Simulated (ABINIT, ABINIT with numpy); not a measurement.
# K2Se: electron–phonon self-energy of the band edges in ABINIT, part 2 of 3

Wanted: Fan–Migdal and Debye–Waller terms at the band edges of K2Se, and their convergence with the wavevector mesh.

ABINIT 10.8.3; DFT LDA, scalar-relativistic, plane waves, PseudoDojo norm-conserving pseudopotentials.

So far. Step 4 (Phonons and first-order potentials): The ε∞ is isotropic, 3.51. Step 7 (Self-energy, k-mesh 8×8×8, fine mesh 8×8×8): On the mass shell the zero-point shift moves by +81 meV from the mesh before. The relaxed cell has a = 7.453 Å (conventional setting).

## 8. Self-energy, k-mesh 12×12×12, fine mesh 12×12×12

A denser mesh for the sum, with the potentials interpolated from the coarse one.

The input, eph_q12.abi:

```
# electron-phonon self-energy
optdriver 7
eph_task 4
getddb_filepath "merged_DDB"
getdvdb_filepath "merged_DVDB"
getwfk_filepath "nscf12_27o_WFK"
getpot_filepath "gso_POT"
ddb_ngqpt 4 4 4
eph_ngqpt_fine 12 12 12
eph_stern 1
eph_intmeth 1
zcut 0.01 eV
tmesh 0.0 100.0 9
gw_qprange 0
symsigma 1
eph_frohl_ntheta 12
nfreqsp 241
freqspmax 2.4 eV
prtphdos 0
mixprec 1
boxcutmin 1.1
tolwfr 1.0d-14

# basis, mesh and filling
ecut 43.0
ngkpt 12 12 12
nshiftk 1
shiftk 0.0 0.0 0.0
istwfk *1
occopt 1
nband 27
nstep 100
diemac 9.0
prtebands 0
prtgsr 0

# cell and atoms
acell 9.958648083 9.958648083 9.958648083
rprim 
    -0.7071067812 0.0 0.7071067812
    0.0 0.7071067812 0.7071067812
    -0.7071067812 0.7071067812 0.0
ntypat 2
znucl 19 34
natom 3
typat 1 1 2
xred 
    0.75 0.75 0.75
    0.25 0.25 0.25
    0.0 0.0 0.0
pp_dirpath "./pseudo"
pseudos "K.upf, Se.upf"
```

Launch:

```bash
$ OMP_NUM_THREADS=1 mpirun -n 8 abinit eph_q12.abi > eph_q12.log
```

The log of the run:

```text
- input  file    -> eph_q12.abi
- output file    -> eph_q12.abo
- root for input  files -> eph_q12i
- root for output files -> eph_q12o

 Symmetries : space group Fm -3 m (#225); Bravais cF (face-center cubic)
================================================================================
 Values of the parameters that define the memory need of the present run
     intxc =       0    ionmov =       0      iscf =       7    lmnmax =       6
     lnmax =       6     mgfft =      36  mpssoang =       3    mqgrid =    3001
[...]
tmesh      0.00000000E+00  1.00000000E+02  9.00000000E+00
            typat      1  1  2
           xangst     -5.5895620227E+00  5.5895620227E+00  5.5895620227E+00
[...]
xcart     -1.0562741387E+01  1.0562741387E+01  1.0562741387E+01
[...]
xred      7.5000000000E-01  7.5000000000E-01  7.5000000000E-01
                       2.5000000000E-01  2.5000000000E-01  2.5000000000E-01
                       0.0000000000E+00  0.0000000000E+00  0.0000000000E+00
             zcut      3.67493222E-04 Hartree
            znucl       19.00000   34.00000

================================================================================
```

Run time: 2.2 min. Hardware: 8 MPI ranks of Intel Xeon 6975P-C (Granite Rapids), shared host; peak memory 0.51 GiB; 17 min of CPU time.

Bands 1 to 17 are filled; E_QP and Z are left blank where the level sits near a pole and the linearised equation fails. Self energy, by row:

| T (K) | k1 | k2 | k3 | band | E_KS (eV) | E_QP (eV) | E_QP - E_KS (eV) | Re Sigma(E_KS) (eV) | Im Sigma(E_KS) (eV) | Z | Fan-Migdal (eV) | Debye-Waller (eV) |
| --- | --- | --- | --- | --- | --- | --- | --- | --- | --- | --- | --- | --- |
| 0 | 0.5 | 0.5 | 0 | 16 | 1.571 | - | - | 0.122 | -0.018 | - | -0.161 | 0.283 |
| 0 | 0.5 | 0.5 | 0 | 17 | 1.571 | - | - | 0.122 | -0.018 | - | -0.161 | 0.283 |
| 0 | 0.5 | 0.5 | 0 | 18 | 4.751 | - | - | -0.073 | -0.01 | - | -0.45 | 0.377 |
| 300 | 0.5 | 0.5 | 0 | 16 | 1.571 | - | - | 0.261 | -0.138 | - | -1.49 | 1.751 |
| 300 | 0.5 | 0.5 | 0 | 17 | 1.571 | - | - | 0.261 | -0.138 | - | -1.49 | 1.751 |
| 300 | 0.5 | 0.5 | 0 | 18 | 4.751 | 4.624 | -0.127 | -0.143 | -0.032 | 0.887 | -2.314 | 2.171 |
| 600 | 0.5 | 0.5 | 0 | 16 | 1.571 | 1.856 | 0.285 | 0.457 | -0.313 | 0.624 | -3.016 | 3.472 |
| 600 | 0.5 | 0.5 | 0 | 17 | 1.571 | 1.856 | 0.285 | 0.457 | -0.313 | 0.624 | -3.016 | 3.472 |
| 600 | 0.5 | 0.5 | 0 | 18 | 4.751 | 4.607 | -0.143 | -0.248 | -0.062 | 0.578 | -4.548 | 4.299 |
| 0 | 0 | 0 | 0 | 15 | 1.344 | - | - | -0.005 | -0.107 | - | -0.213 | 0.207 |
| 0 | 0 | 0 | 0 | 16 | 1.344 | - | - | -0.005 | -0.107 | - | -0.213 | 0.207 |
| 0 | 0 | 0 | 0 | 17 | 1.344 | - | - | -0.005 | -0.107 | - | -0.213 | 0.207 |
| 0 | 0 | 0 | 0 | 18 | 3.645 | 3.592 | -0.052 | -0.054 | 0 | 0.967 | -0.296 | 0.241 |
| 300 | 0 | 0 | 0 | 15 | 1.344 | - | - | -0.097 | -0.231 | - | -1.427 | 1.329 |
| 300 | 0 | 0 | 0 | 16 | 1.344 | - | - | -0.097 | -0.231 | - | -1.427 | 1.329 |
| 300 | 0 | 0 | 0 | 17 | 1.344 | - | - | -0.097 | -0.231 | - | -1.427 | 1.329 |
| 300 | 0 | 0 | 0 | 18 | 3.645 | 3.557 | -0.087 | -0.098 | -0.001 | 0.892 | -1.505 | 1.407 |
| 600 | 0 | 0 | 0 | 15 | 1.344 | - | - | -0.229 | -0.41 | - | -2.867 | 2.637 |
| 600 | 0 | 0 | 0 | 16 | 1.344 | - | - | -0.229 | -0.41 | - | -2.867 | 2.637 |
| 600 | 0 | 0 | 0 | 17 | 1.344 | - | - | -0.229 | -0.41 | - | -2.867 | 2.637 |
| 600 | 0 | 0 | 0 | 18 | 3.645 | 3.518 | -0.127 | -0.157 | -0.002 | 0.806 | -2.944 | 2.787 |

Non-adiabatic Allen-Heine-Cardona theory, fixed cell. Shift of the fundamental gap, on the mass shell against temperature:

| temperature (K) | shift of the fundamental gap, on the mass shell (meV) |
| --- | --- |
| 0 | -176 |
| 100 | -205 |
| 200 | -278 |
| 300 | -359 |
| 400 | -443 |
| 500 | -528 |
| 600 | -614 |
| 700 | -699 |
| 800 | -785 |

On the mass shell the zero-point shift moves by +21 meV from the mesh before.

## 9. The electron–phonon self-energy, k-mesh 16×16×16, fine mesh 16×16×16

A denser mesh for the sum, with the potentials interpolated from the coarse one.

eph_q16.abi, as its differences from eph_q12.abi of step 8:

```diff
@@ -5,6 +5,6 @@
 getdvdb_filepath "merged_DVDB"
-getwfk_filepath "nscf12_27o_WFK"
+getwfk_filepath "nscf16_27o_WFK"
 getpot_filepath "gso_POT"
 ddb_ngqpt 4 4 4
-eph_ngqpt_fine 12 12 12
+eph_ngqpt_fine 16 16 16
 eph_stern 1
@@ -25,3 +25,3 @@
 ecut 43.0
-ngkpt 12 12 12
+ngkpt 16 16 16
 nshiftk 1
```

Launch:

```bash
$ OMP_NUM_THREADS=1 mpirun -n 8 abinit eph_q16.abi > eph_q16.log
```

The log of the run:

```text
- input  file    -> eph_q16.abi
- output file    -> eph_q16.abo
- root for input  files -> eph_q16i
- root for output files -> eph_q16o

 Symmetries : space group Fm -3 m (#225); Bravais cF (face-center cubic)
================================================================================
 Values of the parameters that define the memory need of the present run
     intxc =       0    ionmov =       0      iscf =       7    lmnmax =       6
     lnmax =       6     mgfft =      36  mpssoang =       3    mqgrid =    3001
[...]
tmesh      0.00000000E+00  1.00000000E+02  9.00000000E+00
            typat      1  1  2
           xangst     -5.5895620227E+00  5.5895620227E+00  5.5895620227E+00
[...]
xcart     -1.0562741387E+01  1.0562741387E+01  1.0562741387E+01
[...]
xred      7.5000000000E-01  7.5000000000E-01  7.5000000000E-01
                       2.5000000000E-01  2.5000000000E-01  2.5000000000E-01
                       0.0000000000E+00  0.0000000000E+00  0.0000000000E+00
             zcut      3.67493222E-04 Hartree
            znucl       19.00000   34.00000

================================================================================
```

The job ended after 3.8 min (8 MPI ranks; peak memory 0.8 GiB).

Bands 1 to 17 are filled; E_QP and Z are left blank where the level sits near a pole and the linearised equation fails. Self energy, by row:

| T (K) | k1 | k2 | k3 | band | E_KS (eV) | E_QP (eV) | E_QP - E_KS (eV) | Re Sigma(E_KS) (eV) | Im Sigma(E_KS) (eV) | Z | Fan-Migdal (eV) | Debye-Waller (eV) |
| --- | --- | --- | --- | --- | --- | --- | --- | --- | --- | --- | --- | --- |
| 0 | 0.5 | 0.5 | 0 | 16 | 1.571 | - | - | 0.12 | -0.021 | - | -0.164 | 0.284 |
| 0 | 0.5 | 0.5 | 0 | 17 | 1.571 | - | - | 0.12 | -0.021 | - | -0.164 | 0.284 |
| 0 | 0.5 | 0.5 | 0 | 18 | 4.751 | 4.697 | -0.054 | -0.068 | -0.008 | 0.789 | -0.445 | 0.377 |
| 300 | 0.5 | 0.5 | 0 | 16 | 1.571 | - | - | 0.26 | -0.16 | - | -1.522 | 1.782 |
| 300 | 0.5 | 0.5 | 0 | 17 | 1.571 | - | - | 0.26 | -0.16 | - | -1.522 | 1.782 |
| 300 | 0.5 | 0.5 | 0 | 18 | 4.751 | 4.66 | -0.091 | -0.16 | -0.05 | 0.565 | -2.367 | 2.207 |
| 600 | 0.5 | 0.5 | 0 | 16 | 1.571 | - | - | 0.455 | -0.364 | - | -3.078 | 3.534 |
| 600 | 0.5 | 0.5 | 0 | 17 | 1.571 | - | - | 0.455 | -0.364 | - | -3.078 | 3.534 |
| 600 | 0.5 | 0.5 | 0 | 18 | 4.751 | - | - | -0.297 | -0.112 | - | -4.667 | 4.37 |
| 0 | 0 | 0 | 0 | 15 | 1.344 | - | - | -0.009 | -0.118 | - | -0.217 | 0.208 |
| 0 | 0 | 0 | 0 | 16 | 1.344 | - | - | -0.009 | -0.118 | - | -0.217 | 0.208 |
| 0 | 0 | 0 | 0 | 17 | 1.344 | - | - | -0.009 | -0.118 | - | -0.217 | 0.208 |
| 0 | 0 | 0 | 0 | 18 | 3.645 | 3.6 | -0.045 | -0.048 | -0.001 | 0.943 | -0.29 | 0.242 |
| 300 | 0 | 0 | 0 | 15 | 1.344 | - | - | -0.099 | -0.255 | - | -1.453 | 1.353 |
| 300 | 0 | 0 | 0 | 16 | 1.344 | - | - | -0.099 | -0.255 | - | -1.453 | 1.353 |
| 300 | 0 | 0 | 0 | 17 | 1.344 | - | - | -0.099 | -0.255 | - | -1.453 | 1.353 |
| 300 | 0 | 0 | 0 | 18 | 3.645 | 3.565 | -0.079 | -0.097 | -0.002 | 0.819 | -1.528 | 1.431 |
| 600 | 0 | 0 | 0 | 15 | 1.344 | - | - | -0.229 | -0.454 | - | -2.914 | 2.686 |
| 600 | 0 | 0 | 0 | 16 | 1.344 | - | - | -0.229 | -0.454 | - | -2.914 | 2.686 |
| 600 | 0 | 0 | 0 | 17 | 1.344 | - | - | -0.229 | -0.454 | - | -2.914 | 2.686 |
| 600 | 0 | 0 | 0 | 18 | 3.645 | 3.531 | -0.113 | -0.164 | -0.005 | 0.689 | -2.998 | 2.834 |

Non-adiabatic Allen-Heine-Cardona theory, fixed cell. The shift of the fundamental gap, on the mass shell by temperature:

| temperature (K) | shift of the fundamental gap, on the mass shell (meV) |
| --- | --- |
| 0 | -168 |
| 100 | -198 |
| 200 | -272 |
| 300 | -357 |
| 400 | -443 |
| 500 | -532 |
| 600 | -619 |
| 700 | -708 |
| 800 | -797 |

On the mass shell the zero-point shift moves by +8 meV from the mesh before.

## 10. Self-energy on 16×16×16, no Fröhlich term, k-mesh 16×16×16, fine mesh 16×16×16

eph_q16-nofrohl.abi, as its differences from eph_q16.abi of step 9:

```diff
@@ -15,3 +15,3 @@
 symsigma 1
-eph_frohl_ntheta 12
+eph_frohl_ntheta 0
 nfreqsp 241
```

Launch:

```bash
$ OMP_NUM_THREADS=1 mpirun -n 8 abinit eph_q16-nofrohl.abi > eph_q16-nofrohl.log
```

The log of the run:

```text
- input  file    -> eph_q16-nofrohl.abi
- output file    -> eph_q16-nofrohl.abo
- root for input  files -> eph_q16-nofrohli
- root for output files -> eph_q16-nofrohlo

 Symmetries : space group Fm -3 m (#225); Bravais cF (face-center cubic)
================================================================================
 Values of the parameters that define the memory need of the present run
     intxc =       0    ionmov =       0      iscf =       7    lmnmax =       6
     lnmax =       6     mgfft =      36  mpssoang =       3    mqgrid =    3001
[...]
tmesh      0.00000000E+00  1.00000000E+02  9.00000000E+00
            typat      1  1  2
           xangst     -5.5895620227E+00  5.5895620227E+00  5.5895620227E+00
[...]
xcart     -1.0562741387E+01  1.0562741387E+01  1.0562741387E+01
[...]
xred      7.5000000000E-01  7.5000000000E-01  7.5000000000E-01
                       2.5000000000E-01  2.5000000000E-01  2.5000000000E-01
                       0.0000000000E+00  0.0000000000E+00  0.0000000000E+00
             zcut      3.67493222E-04 Hartree
            znucl       19.00000   34.00000

================================================================================
```

Run time: 4 min. Hardware: 8 MPI ranks; peak memory 0.8 GiB; 32 min of CPU time.

Numbers from this step:

| Property | Result |
| --- | --- |
| zero-point shift, linearised | -53 meV |
| zero-point shift on the mass shell | -114 meV |
| valence shift | 93 meV, on the mass shell, 0 K |
| conduction shift | -21 meV, on the mass shell, 0 K |
| gap shift at 300 K | -302 meV |

Bands 1 to 17 are filled; E_QP and Z are left blank where the level sits near a pole and the linearised equation fails. Self energy, by row:

| T (K) | k1 | k2 | k3 | band | E_KS (eV) | E_QP (eV) | E_QP - E_KS (eV) | Re Sigma(E_KS) (eV) | Im Sigma(E_KS) (eV) | Z | Fan-Migdal (eV) | Debye-Waller (eV) |
| --- | --- | --- | --- | --- | --- | --- | --- | --- | --- | --- | --- | --- |
| 0 | 0.5 | 0.5 | 0 | 16 | 1.571 | - | - | 0.093 | -0.021 | - | -0.191 | 0.284 |
| 0 | 0.5 | 0.5 | 0 | 17 | 1.571 | - | - | 0.093 | -0.021 | - | -0.191 | 0.284 |
| 0 | 0.5 | 0.5 | 0 | 18 | 4.751 | 4.718 | -0.032 | -0.041 | -0.008 | 0.789 | -0.418 | 0.377 |
| 300 | 0.5 | 0.5 | 0 | 16 | 1.571 | - | - | 0.232 | -0.16 | - | -1.549 | 1.782 |
| 300 | 0.5 | 0.5 | 0 | 17 | 1.571 | - | - | 0.232 | -0.16 | - | -1.549 | 1.782 |
| 300 | 0.5 | 0.5 | 0 | 18 | 4.751 | 4.676 | -0.075 | -0.133 | -0.05 | 0.565 | -2.339 | 2.207 |
| 600 | 0.5 | 0.5 | 0 | 16 | 1.571 | - | - | 0.428 | -0.364 | - | -3.105 | 3.534 |
| 600 | 0.5 | 0.5 | 0 | 17 | 1.571 | - | - | 0.428 | -0.364 | - | -3.105 | 3.534 |
| 600 | 0.5 | 0.5 | 0 | 18 | 4.751 | - | - | -0.27 | -0.112 | - | -4.64 | 4.37 |
| 0 | 0 | 0 | 0 | 15 | 1.344 | - | - | -0.037 | -0.118 | - | -0.244 | 0.208 |
| 0 | 0 | 0 | 0 | 16 | 1.344 | - | - | -0.037 | -0.118 | - | -0.244 | 0.208 |
| 0 | 0 | 0 | 0 | 17 | 1.344 | - | - | -0.037 | -0.118 | - | -0.244 | 0.208 |
| 0 | 0 | 0 | 0 | 18 | 3.645 | 3.625 | -0.019 | -0.021 | -0.001 | 0.943 | -0.262 | 0.242 |
| 300 | 0 | 0 | 0 | 15 | 1.344 | - | - | -0.127 | -0.255 | - | -1.48 | 1.353 |
| 300 | 0 | 0 | 0 | 16 | 1.344 | - | - | -0.127 | -0.255 | - | -1.48 | 1.353 |
| 300 | 0 | 0 | 0 | 17 | 1.344 | - | - | -0.127 | -0.255 | - | -1.48 | 1.353 |
| 300 | 0 | 0 | 0 | 18 | 3.645 | 3.587 | -0.057 | -0.07 | -0.002 | 0.819 | -1.5 | 1.431 |
| 600 | 0 | 0 | 0 | 15 | 1.344 | - | - | -0.256 | -0.454 | - | -2.941 | 2.686 |
| 600 | 0 | 0 | 0 | 16 | 1.344 | - | - | -0.256 | -0.454 | - | -2.941 | 2.686 |
| 600 | 0 | 0 | 0 | 17 | 1.344 | - | - | -0.256 | -0.454 | - | -2.941 | 2.686 |
| 600 | 0 | 0 | 0 | 18 | 3.645 | 3.55 | -0.095 | -0.137 | -0.005 | 0.689 | -2.971 | 2.834 |

Non-adiabatic Allen-Heine-Cardona theory, fixed cell. Table of shift of the fundamental gap, on the mass shell by temperature:

| temperature (K) | shift of the fundamental gap, on the mass shell (meV) |
| --- | --- |
| 0 | -114 |
| 100 | -142 |
| 200 | -218 |
| 300 | -302 |
| 400 | -389 |
| 500 | -477 |
| 600 | -565 |
| 700 | -654 |
| 800 | -743 |

This run: without the analytic Froehlich term at the zone centre.

Side by side:

| quantity | this run | reference run on the same mesh | difference |
| --- | --- | --- | --- |
| zero-point shift on the mass shell (meV) | -114 | -168 | 54 |
| valence shift (meV, on the mass shell, 0 K) | 93 | 120 | -27 |
| conduction shift (meV, on the mass shell, 0 K) | -21 | -48 | 27 |
| gap shift at 300 K (meV) | -302 | -357 | 55 |

One result that differs is the conduction shift, -21 meV, on the mass shell, 0 K against -48 meV, on the mass shell, 0 K.

## 11. Convergence with the mesh

This step: DFT LDA, scalar-relativistic, plane waves, PseudoDojo norm-conserving pseudopotentials (ABINIT with numpy post-processing).

Hardware: a CPU of Intel Xeon 6975P-C (Granite Rapids), shared host.

Fundamental gap on each mesh; potentials interpolated from the coarse mesh. Series, by row:

| mesh of the sum | Kohn-Sham gap (eV) | zero-point shift, linearised quasiparticle equation (meV) | zero-point shift on the mass shell (meV) | the same without the Froehlich term at the zone centre (meV) | shift at 300 K on the mass shell (meV) | CPU time with the phonons (s) |
| --- | --- | --- | --- | --- | --- | --- |
| 4x4x4 | 2.074 | -216 | -278 | -60 | -438 | 18811 |
| 8x8x8 | 2.074 | -126 | -197 | -88 | -365 | 19627 |
| 12x12x12 | 2.074 | -101 | -176 | -103 | -359 | 20915 |
| 16x16x16 | 2.074 | -89 | -168 | -114 | -357 | 22766 |

## 12. Self-energy on 4×4×4, another DDB mesh typed

In this try the input is made faulty on purpose, to show what that does.

This step: DFT LDA, scalar-relativistic, plane waves, PseudoDojo norm-conserving pseudopotentials (ABINIT 10.8.3).

eph_q4-badq.abi, as its differences from eph_q16-nofrohl.abi of step 10:

```diff
@@ -5,6 +5,6 @@
 getdvdb_filepath "merged_DVDB"
-getwfk_filepath "nscf16_27o_WFK"
+getwfk_filepath "nscf4_27o_WFK"
 getpot_filepath "gso_POT"
-ddb_ngqpt 4 4 4
-eph_ngqpt_fine 16 16 16
+ddb_ngqpt 5 5 5
+eph_ngqpt_fine 4 4 4
 eph_stern 1
@@ -15,3 +15,3 @@
 symsigma 1
-eph_frohl_ntheta 0
+eph_frohl_ntheta 12
 nfreqsp 241
@@ -25,3 +25,3 @@
 ecut 43.0
-ngkpt 16 16 16
+ngkpt 4 4 4
 nshiftk 1
```

Launch:

```bash
$ OMP_NUM_THREADS=1 mpirun -n 8 abinit eph_q4-badq.abi > eph_q4-badq.log
```

The log of the run:

```text
- input  file    -> eph_q4-badq.abi
- output file    -> eph_q4-badq.abo
- root for input  files -> eph_q4-badqi
- root for output files -> eph_q4-badqo

 Symmetries : space group Fm -3 m (#225); Bravais cF (face-center cubic)
================================================================================
 Values of the parameters that define the memory need of the present run
     intxc =       0    ionmov =       0      iscf =       7    lmnmax =       6
     lnmax =       6     mgfft =      36  mpssoang =       3    mqgrid =    3001
     natom =       3  nloc_mem =       1    nspden =       1   nspinor =       1
    nsppol =       1      nsym =      48    n1xccc =    2501    ntypat =       2
    occopt =       1   xclevel =       1
-    mband =          27        mffmem =           1         mkmem =           1
       mpw =        9420          nfft =       46656          nkpt =           8
================================================================================
================================================================================

[... the launcher's abort block is cut here ...]
```

The job ended after 0.79 s (8 MPI ranks; peak memory 0.07 GiB).

The input was rejected at the start.

The program's message: “Information is missing in the DDB file. The dynamical matrix with iqpt= 2 cannot be built, since no block with qpt: 2.000000E-01 0.000000E+00 0.000000E+00 has been found. Action: add the required bloc …”

The change that led to it: ddb_ngqpt = [5, 5, 5].

(Continued in part 3 of 3.)

[Launcher and loader lines and one remark on files are left out of these logs.]

[Logs are printed without paths, hosts, clocks, repeated set-up lines and the standing remarks that a program may print on its own settings, such as how far it seeks lower states.]

[Hosts, paths, dates, database ids (printed as entryN), source tags and the programs' standing remarks are cut or masked in the printed files.]
